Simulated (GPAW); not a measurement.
# Cost against accuracy in the optics of MoS2

Aim: to see which settings the spectrum of MoS2 depends on, and what each costs.

Main program and level: GPAW 26.7.0; DFT, PBE, plane-wave PAW (GPAW data sets), scalar-relativistic, RPA, optical limit.

## Step 1: Starting point

The structure is trigonal, space group R3m (No. 160). The conventional cell has a = 3.160 Å, b = 3.160 Å, c = 18.450 Å, α = 90.00°, β = 90.00°, γ = 120.00°. Nearest to Mo lie 6 S at 2.39 Å. S has 3 Mo at 2.39 Å nearest. Nearest to S lie 3 Mo at 2.39 Å. Farther neighbours and most contacts between anions are not listed.

## Step 2: Ground state

The self-consistent density comes first; it also tells whether there is a gap, which decides the occupations and the need for a Drude term.

This step: DFT, PBE, plane-wave PAW (GPAW data sets), scalar-relativistic, ground state (GPAW 26.7.0).

Input file gs.py:

```python
from ase import Atoms
from ase.dft.bandgap import bandgap
from gpaw import GPAW, PW, FermiDirac

atoms = Atoms(['Mo', 'S', 'S'],
              cell=[[1.579999999983, 0.912213425310, 6.150000000000],
                    [-1.579999999983, 0.912213425310, 6.150000000000],
                    [0.000000000000, -1.824426850620, 6.150000000000]],
              scaled_positions=[[0.000000000000, 0.000000000000, 0.000000000000],
                                [0.417000000000, 0.417000000000, 0.417000000000],
                                [0.250000000000, 0.250000000000, 0.250000000000]],
              pbc=[True, True, True])
atoms.calc = GPAW(mode=PW(500), xc='PBE', kpts={'size': (8, 8, 8), 'gamma': True},
                  occupations=FermiDirac(0.05), maxiter=150, txt='gs.txt')
print('energy (eV)', atoms.get_potential_energy())
print('Fermi level (eV)', atoms.calc.get_fermi_level())
print('valence electrons', atoms.calc.get_number_of_electrons())
print('gap (eV)', bandgap(atoms.calc, output=None)[0])
print('direct gap (eV)', bandgap(atoms.calc, direct=True, output=None)[0])
atoms.calc.write('gs.gpw')
```

On the command line:

```sh
$ OMP_NUM_THREADS=1 python gs.py
```

Numbers of over 12 decimals in the logs are rounded to 6 here.

What it wrote:

```text
__  _  _
 | _ |_)|_||  |
 |__||  | ||/\| - 26.7.0

Versions:
  Python: 3.12.14
  ASE:    3.29.0
  Numpy:  2.5.5
  Scipy:  1.18.1
  Libxc:  7.0.0

Input parameters:
  mode=PW(ecut=500.0),
  kpts=MonkhorstPack(size=(8, 8, 8), gamma=True),
  maxiter=150,
  occupations=Occupations(name='fermi-dirac', width=0.05, fixmagmom=False),
  xc=XC(name='PBE')

Diagonalizing LCAO Hamiltonian
Converting LCAO to pw mode

       S

[...]
|         18 |        16.432 |     0.000 |
|         19 |        16.823 |     0.000 |

Gap: 1.020 eV
Transition (v -> c):
  (s=0, k=64, n=12, [0.50, 0.50, 0.50]) -> (s=0, k=8, n=13, [0.25, 0.00, -0.12])
Direct/indirect transitions are different
Direct gap: 2.001 eV
Transition at: (s=0, k=22, n=12, [0.38, 0.00, -0.38])

--- standard output ---
energy (eV) -22.047989
Fermi level (eV) 8.777572
valence electrons 26.0
gap (eV) 1.019523
direct gap (eV) 2.000639
[key lines of the parts left out:]
Converged in 10 steps
Free energy:     -22.047990
dipole moment: (-0.000000, -0.000000, -86.181323)  # |e|*Ang
```

It took 2.1 min on 1 thread of Arm Neoverse V1, shared host; peak memory 0.24 GiB.

Numbers from this step:

```
energy                 : -22.05 eV
Fermi energy           : 8.778 eV
gap on the k-mesh      : 1.020 eV
direct gap on the mesh : 2.001 eV
electrons              : 26
```

There is a gap, 1.02 eV on this mesh (points off the mesh can give less), so no carriers' term is needed.

## Step 3: Bands for the response

At the fixed density, many empty bands are solved on the mesh of the response, since the spectrum sums over them.

This step: DFT, PBE, plane-wave PAW (GPAW data sets), scalar-relativistic, bands at fixed density (GPAW 26.7.0).

Input file nscf.py:

```python
from ase.dft.bandgap import bandgap
from gpaw import GPAW, FermiDirac

calc = GPAW('gs.gpw').fixed_density(kpts={'size': (12, 12, 12), 'gamma': True}, nbands=46, convergence={'bands': 40},
                                    occupations=FermiDirac(0.001), txt='nscf.txt')
print('gap (eV)', bandgap(calc, output=None)[0])
print('direct gap (eV)', bandgap(calc, direct=True, output=None)[0])
print('top band over the Fermi level (eV)', min(calc.get_eigenvalues(kpt=k)[39] for k in range(len(calc.get_ibz_k_points()))) - calc.get_fermi_level())
calc.write('full.gpw', mode='all')
```

On the command line:

```sh
$ OMP_NUM_THREADS=1 python nscf.py
```

What it wrote:

```text
Diagonalizing LCAO Hamiltonian
Converting LCAO to pw mode
convergence criteria:
- Maximum integral of absolute [eigenst]ate change: 4e-08 eV^2 / valence electron
maximum number of iterations: 150

SCF iterations
|iter     |      energy | eigst |  dens |
|iter:   1||             | +3.40 |       |
|iter:   2||             | +2.05 |       |
|iter:   3||             | +1.13 |       |
[...]
|iter:  12||             | -6.57 |       |
|iter:  13||             | -7.22 |       |
|iter:  14||             | -7.72c|       |
SCF steps: 14
  __  _  _
 | _ |_)|_||  |
 |__||  | ||/\| - 26.7.0

Versions:
  Python: 3.12.14
  ASE:    3.29.0
  Numpy:  2.5.5
  Scipy:  1.18.1
  Libxc:  7.0.0

Input parameters:
  mode=PW(ecut=500.0),
  convergence={'bands': 40},
  gpts=array([35, 35, 35]),
  kpts=MonkhorstPack(size=(12, 12, 12), gamma=True),
  maxiter=150,
  nbands=46,
  occupations=Occupations(name='fermi-dirac', width=0.001, fixmagmom=False),
  parallel={},
  xc=XC(name='PBE')

--- standard output ---
gap (eV) 0.908808
direct gap (eV) 1.691316
top band over the Fermi level (eV) 26.445678
```

Run time: 16 min. Hardware: 1 thread; peak memory 0.46 GiB.

This step gave:

* gap on the k-mesh: 0.9088 eV
* direct gap on the mesh: 1.691 eV

## Step 4: Dielectric function, RPA

Transitions between filled and empty bands, summed over the zone, give the optical response, so mesh, band count and broadening shape it.

The induced potential is part of this response.

This step: DFT, PBE, plane-wave PAW (GPAW data sets), scalar-relativistic, RPA, optical limit (GPAW 26.7.0).

Input file df.py:

```python
from gpaw.response.df import DielectricFunction

df = DielectricFunction('full.gpw', frequencies={'type': 'nonlinear', 'domega0': 0.03, 'omega2': 8},
                        ecut=60,
                        eta=0.15,
                        nbands=40,
                        txt='df.txt')
for direction in ['x', 'z']:
    df.get_dielectric_function(xc='RPA', direction=direction, filename=f'df_{direction}.csv')
```

On the command line:

```sh
$ OMP_NUM_THREADS=1 python df.py
```

What it wrote:

```text
Using integrator: PointIntegrator
NonLinearFrequencyDescriptor(from 0.000 to 90.926 eV, 532 points)
Nonperiodic BCs:  [False False False]
Using integrator: PointIntegrator
NonLinearFrequencyDescriptor(from 0.000 to 90.926 eV, 532 points)
Nonperiodic BCs:  [False False False]

Calculating chi0 body with:
    Ground state adapter containing:
    Number of spins: 1
    Number of kpoints: 1728
    Number of irreducible kpoints: 189
    Number of completely occupied states: 13
    Number of partially occupied states: 13

    Linear response parametrization:
    q_c: [0.0, 0.0, 0.0]
[...]
Calculating chi0 optical extensions with:
    Ground state adapter containing:
    Number of spins: 1
    Number of kpoints: 1728
    Number of irreducible kpoints: 189
    Number of completely occupied states: 13
    Number of partially occupied states: 13

    Linear response parametrization:
    Number of frequency points: 532
    Planewave cutoff: 60.0
    Number of bands: 40
    Number of planewaves: 43
    Broadening (eta): 0.15
Integrating chi0 head and wings.

Symmetries of q_c:
    Direct symmetries (Uq -> q): 6
    Indirect symmetries (TUq -> q): 6
In total 12 allowed symmetries.

189 groups of equivalent kpoints. 89.0625% reduction.

Integral kind: spectral function wings
```

Run time: 2.4 min. Hardware: 1 thread; peak memory 0.33 GiB.

Read-outs, printed or worked out from the files:

```
electronic dielectric constant ε∞, mean over x, y and z (by symmetry where fewer were run) : 11.02
main peak of Im epsilon, first axis                                                        : 2.924 eV
```

Values under the direct gap are tails of Lorentzian lines. Table of Im ε by photon energy; read off at these points:

```tsv
photon energy (eV)	E ∥ x	E ∥ z
0.00	0	0
0.50	0.189	0.0355
1.00	0.498	0.0848
1.50	1.79	0.185
2.00	5.06	0.586
2.50	13.4	4.24
2.94	23.7	3.73
3.00	23.1	3.60
3.50	14.5	3.07
4.00	12.9	2.69
4.50	13.6	2.74
5.00	10.5	3.05
5.50	7.79	2.47
6.00	6.98	2.72
6.50	6.35	2.74
7.00	4.90	2.39
7.50	3.49	3.00
8.00	3.05	3.09
8.50	2.01	3.07
9.00	2.47	4.27
9.50	2.95	5.60
10.00	4.05	5.64
10.10	4.17	5.88
10.24	3.81	5.99
10.50	3.60	5.80
11.00	3.78	5.14
11.50	3.37	5.45
12.00	3.07	5.39
12.50	2.63	4.31
13.00	2.28	3.37
13.50	2.07	3.08
14.00	1.78	3.18
14.50	1.80	2.51
15.00	1.50	1.92
15.50	1.35	1.86
16.00	1.14	1.79
16.50	0.904	1.65
17.00	0.858	1.59
17.50	0.985	1.54
18.00	0.944	1.30
18.50	0.900	1.06
19.00	0.836	0.832
19.50	0.769	0.907
20.00	0.696	0.920
20.50	0.590	0.803
21.00	0.503	0.601
21.50	0.476	0.519
```

The Im ε (E ∥ x) has its highest peak at 2.94 eV. 

## Step 5: ALDA kernel

ALDA on top of RPA lets exchange and correlation respond too.

This step: DFT, PBE, plane-wave PAW (GPAW data sets), scalar-relativistic, linear-response TDDFT with the ALDA kernel, optical limit (GPAW 26.7.0).

df.py: that of step 4 with these lines changed.

```diff
@@ -8,2 +8,2 @@
 for direction in ['x', 'z']:
-    df.get_dielectric_function(xc='RPA', direction=direction, filename=f'df_{direction}.csv')
+    df.get_dielectric_function(xc='ALDA', direction=direction, filename=f'df_{direction}.csv')
```

On the command line:

```sh
$ OMP_NUM_THREADS=1 python df.py
```

What it wrote:

```text
Using integrator: PointIntegrator
NonLinearFrequencyDescriptor(from 0.000 to 90.926 eV, 532 points)
Nonperiodic BCs:  [False False False]
Using integrator: PointIntegrator
NonLinearFrequencyDescriptor(from 0.000 to 90.926 eV, 532 points)
Nonperiodic BCs:  [False False False]

Calculating chi0 body with:
    Ground state adapter containing:
    Number of spins: 1
    Number of kpoints: 1728
    Number of irreducible kpoints: 189
    Number of completely occupied states: 13
    Number of partially occupied states: 13

    Linear response parametrization:
    q_c: [0.0, 0.0, 0.0]
[...]
Calculating chi0 optical extensions with:
    Ground state adapter containing:
    Number of spins: 1
    Number of kpoints: 1728
    Number of irreducible kpoints: 189
    Number of completely occupied states: 13
    Number of partially occupied states: 13

    Linear response parametrization:
    Number of frequency points: 532
    Planewave cutoff: 60.0
    Number of bands: 40
    Number of planewaves: 43
    Broadening (eta): 0.15
Integrating chi0 head and wings.

Symmetries of q_c:
    Direct symmetries (Uq -> q): 6
    Indirect symmetries (TUq -> q): 6
In total 12 allowed symmetries.

189 groups of equivalent kpoints. 89.0625% reduction.

Integral kind: spectral function wings
```

Elapsed: 2.7 min, on 1 thread; peak memory 0.7 GiB.

This step gave:

```
electronic dielectric constant ε∞, mean over x, y and z (by symmetry where fewer were run) : 11.32
main peak of Im epsilon, first axis                                                        : 2.888 eV
```

The runs together, line E ∥ x. The Im ε, E ∥ x by photon energy; read off at these points:

```tsv
photon energy (eV)	base run	ALDA kernel
0	0	0
1	0.498	0.524
2	5.06	5.50
3	23.1	22.9
4	12.9	13.2
5	10.5	10.9
6	6.98	7.13
7	4.90	4.86
8	3.05	2.95
9	2.47	2.48
10	4.05	4.23
11	3.78	3.90
12	3.07	3.21
13	2.28	2.37
14	1.78	1.88
15	1.50	1.57
16	1.14	1.21
17	0.858	1.05
18	0.944	0.959
19	0.836	0.755
20	0.696	0.596
21	0.503	0.437
```

ε∞ goes from 11.0 to 11.3 and the main peak goes from 2.92 to 2.89 eV, at about the same cost with the bands' step included (this step alone took 2.7 min, against 2.4 min).

## Step 6: Outcome

```
electronic dielectric constant ε∞, mean over x, y and z (by symmetry where fewer were run) (RPA) : 11.0
main peak of Im epsilon, first axis                                                              : 2.92 eV
```

In words: ε∞ moves in “ALDA kernel” (+3 %). On the mesh the gap is 0.91 eV and the least direct gap 1.69 eV, so on this mesh the band edges lie at different points. In the base spectrum excitons and phonon-assisted transitions are missing; PBE gaps are as a rule too small, which pulls the onset down and ε∞ up. The sum runs over mesh points, so small or evenly spaced maxima can still be ripples of the mesh. In this version of GPAW the matrix elements of the optical limit are incomplete, which can lower ε − 1 by up to a tenth where first-row anions or d states rule, and shift it by more in d metals.

[Machine, clock and banner lines and Python warnings are left out of the logs.]

[Logs are printed without paths, hosts, clocks, repeated set-up lines and the standing remarks that a program may print on its own settings, such as how far it seeks lower states.]

[Hosts, paths, dates, database ids (printed as entryN), source tags and the programs' standing remarks are cut or masked in the printed files.]
